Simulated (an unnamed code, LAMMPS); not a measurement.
# Settings and their price: glassy 76SiO2-24K2O (mol %) (114 atoms)

Density of this cell: 2.46 g/cm³. The cell holds 114 atoms: 29 Si, 18 K and 67 O. Its edges and angles: a = 12.039 Å, b = 12.039 Å, c = 12.039 Å, α = 90.0°, β = 90.0°, γ = 90.0°. 114 atoms (29 Si, 18 K, 67 O) placed at random at 2.38 g/cm³, melted at 4000 K for 10 ps at fixed volume with the Morse and Coulomb pair potential with partial charges (Pedone, Malavasi, Menziani, Cormack and Segre, J. Phys. Chem. B 110, 11780 (2006)). Quenched from 4000 K to 300 K at 25 K/ps and fixed volume, held 10 ps at zero pressure, then minimised at fixed cell.

Geometry: as built.

Reference run: Kohn-Sham DFT, PBE, PAW (set soft_2), plane waves (unnamed code), cutoff 420 eV, Γ point, fixed occupations.

```
r.m.s. force component                           : 0.8514 eV/Å
pressure                                         : 5.396 GPa
gap (highest filled to lowest empty level) : 2.811 eV
SCF cycles                                       : 9
time                                             : 8.6 s on 8 threads of Intel Xeon 6975P-C (Granite Rapids), shared host
```

**Question.** The same geometry is run again with each of these changes. How far do the results move, and how long does each run take?
- dispersion D3(BJ)+ATM
- cutoff 350 eV
- functional BLYP
- functional r2SCAN (500 eV)
- accuracy high
- support functions low
- hamiltonian.xc = "r2scan", scf.mixing.algorithm = "broyden" and scf.mixing.beta = 0.9

Differences are against the plane-wave reference (Kohn-Sham DFT, PBE, PAW (set soft_2), plane waves), whose r.m.s. force component is 0.851 eV/Å. Energies are set beside the reference only for runs with its functional, potentials and electron count. The program adds a Pulay correction for the finite basis to its stress, so pressure follows the cutoff otherwise than in a code without one. Times are for 8 threads of Intel Xeon 6975P-C (Granite Rapids), shared host. The reference's time includes ELF and grids, which some other runs skip.

| run | Δ force, r.m.s. (meV/Å) | share of r.m.s. force (%) | Δ energy (meV/atom) | Δ pressure (GPa) | Δ gap (eV) | cycles | time | host memory (GiB) |
| --- | --- | --- | --- | --- | --- | --- | --- | --- |
| reference | - | - | - | - | - | 9 | 8.6 s | 2.5 |
| dispersion D3(BJ)+ATM | 9.01 | 1.06 | - | -1.53 | 0 | 9 | 8.7 s | 2.5 |
| cutoff 350 eV | 6.09 | 0.716 | 53.7 | -0.0724 | -0.0042 | 10 | 7.5 s | 2.0 |
| functional BLYP | 21.4 | 2.52 | - | 1.23 | 0.0091 | 10 | 9.2 s | 2.5 |
| functional r2SCAN (500 eV) | 142 | 16.7 | - | -3.89 | 0.506 | 10 | 18 s | 5.0 |
| accuracy high | 0.015 | 0.0018 | 0 | 0 | 0 | 12 | 9.8 s | 2.7 |
| support functions low | 0.6 | 0.0704 | -4.51 | 0.0074 | 7.0e-4 | 13 | 58 s | 4.3 |
| hamiltonian.xc = "r2scan", scf.mixing.algorithm = "broyden" and scf.mixing.beta = 0.9 | 142 | 16.7 | - | -3.89 | 0.506 | 9 | 18 s | 5.0 |

Among the changes of functional, dispersion, potentials or spin set against this reference that can be judged, functional r2SCAN (500 eV) moves the forces most, by 142 meV/Å r.m.s. (17 %). Left aside, for changing more than the model or being in doubt: hamiltonian.xc = "r2scan", scf.mixing.algorithm = "broyden" and scf.mixing.beta = 0.9 (142 meV/Å). Among numerical settings the force difference runs from 0.015 meV/Å (accuracy high) to 6.1 meV/Å (cutoff 350 eV). At 114 atoms the run with support functions low takes roughly 6.7 times the time of plane waves (whose run also made extra analyses, so the like-for-like ratio is larger), in 13 SCF cycles against 9. Differences between support functions and plane waves include what basis error the plane-wave run still has. 

[Logs are printed without paths, hosts, clocks, repeated set-up lines and the standing remarks that a program may print on its own settings, such as how far it seeks lower states.]

[Hosts, paths, dates, database ids (printed as entryN), source tags and the programs' standing remarks are cut or masked in the printed files.]
